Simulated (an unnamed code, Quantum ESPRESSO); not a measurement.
# YbH3 (Fm-3m): faulty phonon inputs, part 2 of 2

What do faulty inputs do to a phonon run on YbH3 (Fm-3m)?

Quantum ESPRESSO 7.5; DFT PBEsol, scalar-relativistic, plane waves, PseudoDojo norm-conserving, 4f in core pseudopotentials.

So far. Step 3 (Zone-centre response): The acoustic modes at Γ come out as far as 5.3 cm⁻¹ from zero, where they should vanish, a small numerical error. The lowest optical mode is imaginary, 147i cm⁻¹, an instability at this level and on this k mesh.

## 5. Linear response at Γ: a smearing far too narrow for the mesh

The response is run on the faulty ground state of the step before.

It starts from a fresh copy of the ground state of step 4.

File ph.in:

```
phonons
 &inputph
    prefix='x',
    outdir='./tmp',
    fildyn='b.dyn',
    tr2_ph=1.0d-18,
    alpha_mix(1)=0.4,
    nmix_ph=8,
    niter_ph=50,
 /
0.000000000 0.000000000 0.000000000
```

Command:

```bash
OMP_NUM_THREADS=1 mpirun -n 4 ph.x -nk 4 -in ph.in > ph.out
```

The log of the run:

```text
[banners, grids, parts of the stress and lines that vanish by symmetry left out]
[banner, memory and clock lines left out]
Program PHONON v.7.5

     ./tmp/x.save/

     IMPORTANT: XC functional enforced from input :
     Exchange-correlation= PBESOL
                           (   1   4  10   8   0   0   0)
     Any further DFT definition will be discarded
     Please, verify this is what you really want

     G-vector sticks info

     Reading collected, re-writing distributed wavefunctions in ./tmp/

     Number and degeneracy of irreps per q-point
       N         xq(1)         xq(2)         xq(3)   N irreps
       1   0.000000000   0.000000000   0.000000000       4
        3   3   3   3

     Calculation of q =    0.0000000   0.0000000   0.0000000

     phonons

     bravais-lattice index     =            0
     lattice parameter (alat)  =       6.6189  a.u.
     unit-cell volume          =     205.0440 (a.u.)^3
     number of atoms/cell      =            4
     number of atomic types    =            2
     kinetic-energy cut-off    =      64.0000  Ry
     charge density cut-off    =     256.0000  Ry
     convergence threshold     =      1.0E-18
     beta                      =       0.4000
     number of iterations used =            8
     Exchange-correlation= PBESOL
                           (   1   4  10   8   0   0   0)

     celldm(1)=    6.61892  celldm(2)=    0.00000  celldm(3)=    0.00000
     celldm(4)=    0.00000  celldm(5)=    0.00000  celldm(6)=    0.00000

     crystal axes: (cart. coord. in units of alat)
               a(1) = ( -0.7071  0.0000  0.7071 )
               a(2) = (  0.0000  0.7071  0.7071 )
               a(3) = ( -0.7071  0.7071  0.0000 )

     reciprocal axes: (cart. coord. in units 2 pi/alat)
               b(1) = ( -0.7071 -0.7071  0.7071 )
               b(2) = (  0.7071  0.7071  0.7071 )
               b(3) = ( -0.7071  0.7071 -0.7071 )

     Atoms inside the unit cell:

     Cartesian axes

     site n.  atom      mass           positions (alat units)
        1  Yb    173.0540   tau(    1) = (    0.00000    0.00000    0.00000  )
        2  H       1.0080   tau(    2) = (   -0.35355    0.35355    0.35355  )
        3  H       1.0080   tau(    3) = (   -1.06066    1.06066    1.06066  )
        4  H       1.0080   tau(    4) = (   -0.70711    0.70711    0.70711  )

     Computing dynamical matrix for
                    q = (   0.0000000   0.0000000   0.0000000 )

     49 Sym.Ops. (with q -> -q+G )

     G cutoff =  284.0893  (  14211 G-vectors)     FFT grid: ( 36, 36, 36)

     number of k points=    72  Marzari-Vanderbilt smearing, width (Ry)=  0.0005
                       cart. coord. in units 2pi/alat
        k(    1) = (   0.0000000   0.0000000   0.0000000), wk =   0.0011574
        k(    2) = (  -0.0589256   0.0589256  -0.0589256), wk =   0.0092593
        k(    3) = (  -0.1178511   0.1178511  -0.1178511), wk =   0.0092593
        [... further k-points left out ...]

     PseudoPot. # 1 for Yb read from file:
     ./pseudo/Yb.upf
     Pseudo is Norm-conserving + core correction, Zval = 11.0
     Using radial grid of 1990 points,  8 beta functions with:
                l(1) =   0
                l(2) =   0
                l(3) =   1
                l(4) =   1
                l(5) =   2
                l(6) =   2
                l(7) =   3
                l(8) =   3

     PseudoPot. # 2 for H  read from file:
     ./pseudo/H.upf
     Pseudo is Norm-conserving, Zval =  1.0
     Using radial grid of 1180 points,  3 beta functions with:
                l(1) =   0
                l(2) =   0
                l(3) =   1

     Mode symmetry, O_h (m-3m)  point group:

     Atomic displacements:
     There are    4 irreducible representations

     Representation     1      3 modes -  To be done

     Representation     2      3 modes -  To be done

     Representation     3      3 modes -  To be done

     Representation     4      3 modes -  To be done

     Alpha used in Ewald sum =   2.6000

     Representation #   1 modes #   1   2   3

     Self-consistent Calculation
      thresh= 1.000E-02 alpha_mix =  0.400 |ddv_scf|^2 =  2.489E-08
      thresh= 1.578E-05 alpha_mix =  0.400 |ddv_scf|^2 =  3.125E-09
      thresh= 5.590E-06 alpha_mix =  0.400 |ddv_scf|^2 =  1.618E-11
      thresh= 4.022E-07 alpha_mix =  0.400 |ddv_scf|^2 =  1.903E-13
      thresh= 4.362E-08 alpha_mix =  0.400 |ddv_scf|^2 =  3.928E-14
      thresh= 1.982E-08 alpha_mix =  0.400 |ddv_scf|^2 =  4.916E-17
      thresh= 7.011E-10 alpha_mix =  0.400 |ddv_scf|^2 =  4.299E-18
      thresh= 2.073E-10 alpha_mix =  0.400 |ddv_scf|^2 =  8.624E-21

     End of self-consistent calculation

     Convergence has been achieved

     Representation #   2 modes #   4   5   6

     Self-consistent Calculation
      thresh= 1.000E-02 alpha_mix =  0.400 |ddv_scf|^2 =  9.322E-09
      thresh= 9.655E-06 alpha_mix =  0.400 |ddv_scf|^2 =  1.837E-09
      thresh= 4.286E-06 alpha_mix =  0.400 |ddv_scf|^2 =  2.355E-11
      thresh= 4.852E-07 alpha_mix =  0.400 |ddv_scf|^2 =  7.575E-13
      thresh= 8.703E-08 alpha_mix =  0.400 |ddv_scf|^2 =  1.294E-13
      thresh= 3.597E-08 alpha_mix =  0.400 |ddv_scf|^2 =  1.068E-15
[...]
End of self-consistent calculation

     Convergence has been achieved

     Representation #   3 modes #   7   8   9

     Self-consistent Calculation
[...]
End of self-consistent calculation

     Convergence has been achieved

     Representation #   4 modes #  10  11  12

     Self-consistent Calculation
[...]
thresh= 3.380E-05 alpha_mix =  0.400 |ddv_scf|^2 =  1.248E-09
      thresh= 3.533E-06 alpha_mix =  0.400 |ddv_scf|^2 =  9.639E-12
      thresh= 3.105E-07 alpha_mix =  0.400 |ddv_scf|^2 =  2.187E-12
      thresh= 1.479E-07 alpha_mix =  0.400 |ddv_scf|^2 =  2.061E-14
      thresh= 1.436E-08 alpha_mix =  0.400 |ddv_scf|^2 =  3.263E-16
      thresh= 1.806E-09 alpha_mix =  0.400 |ddv_scf|^2 =  5.238E-17
      thresh= 7.237E-10 alpha_mix =  0.400 |ddv_scf|^2 =  1.192E-19

     End of self-consistent calculation

     Convergence has been achieved

     Number of q in the star =    1
     List of q in the star:
          1   0.000000000   0.000000000   0.000000000

     Diagonalizing the dynamical matrix

     q = (    0.000000000   0.000000000   0.000000000 )

 **************************************************************************
     freq (    1) =      -0.160801 [THz] =      -5.363756 [cm-1]
     freq (    2) =      -0.160801 [THz] =      -5.363756 [cm-1]
     freq (    3) =      -0.160801 [THz] =      -5.363756 [cm-1]
     freq (    4) =       3.760386 [THz] =     125.432992 [cm-1]
     freq (    5) =       3.760386 [THz] =     125.432992 [cm-1]
     freq (    6) =       3.760386 [THz] =     125.432992 [cm-1]
     freq (    7) =      33.862219 [THz] =    1129.522037 [cm-1]
     freq (    8) =      33.862219 [THz] =    1129.522037 [cm-1]
     freq (    9) =      33.862219 [THz] =    1129.522037 [cm-1]
     freq (   10) =      33.921507 [THz] =    1131.499677 [cm-1]
     freq (   11) =      33.921507 [THz] =    1131.499677 [cm-1]
     freq (   12) =      33.921507 [THz] =    1131.499677 [cm-1]
 **************************************************************************

     Mode symmetry, O_h (m-3m)  point group:

     freq (   1-   3) =         -5.4  [cm-1]   --> T_1u G_15  G_4- I
     freq (   4-   6) =        125.4  [cm-1]   --> T_1u G_15  G_4- I
     freq (   7-   9) =       1129.5  [cm-1]   --> T_2g G_25' G_5+ R
     freq (  10-  12) =       1131.5  [cm-1]   --> T_1u G_15  G_4- I
```

The run ended normally, but on settings that are not sound.

The fault: a smearing far too narrow for the mesh; the modes run from -5 to 1132 cm⁻¹, where the sound run has -147 to 1129 cm⁻¹.

With so few points the Fermi surface is sampled by chance; width and mesh have to be chosen together.

## 6. What came out

| Quantity | Value |
| --- | --- |
| A smearing far too narrow for the mesh (pw.x) | ran to the end; the pressure is -0.09800 GPa against -0.08600 GPa in the sound run |
| A smearing far too narrow for the mesh (ph.x) | ran to the end; the modes run from -5 to 1132 cm⁻¹, where the sound run has -147 to 1129 cm⁻¹ |

It runs on without an error for a smearing far too narrow for the mesh; there the results, not the exit status, have to be read.

[Host names and launcher messages were left out of these logs when they were recorded.]

[Logs are printed without paths, hosts, clocks, repeated set-up lines and the standing remarks that a program may print on its own settings, such as how far it seeks lower states.]

[Hosts, paths, dates, database ids (printed as entryN), source tags and the programs' standing remarks are cut or masked in the printed files.]
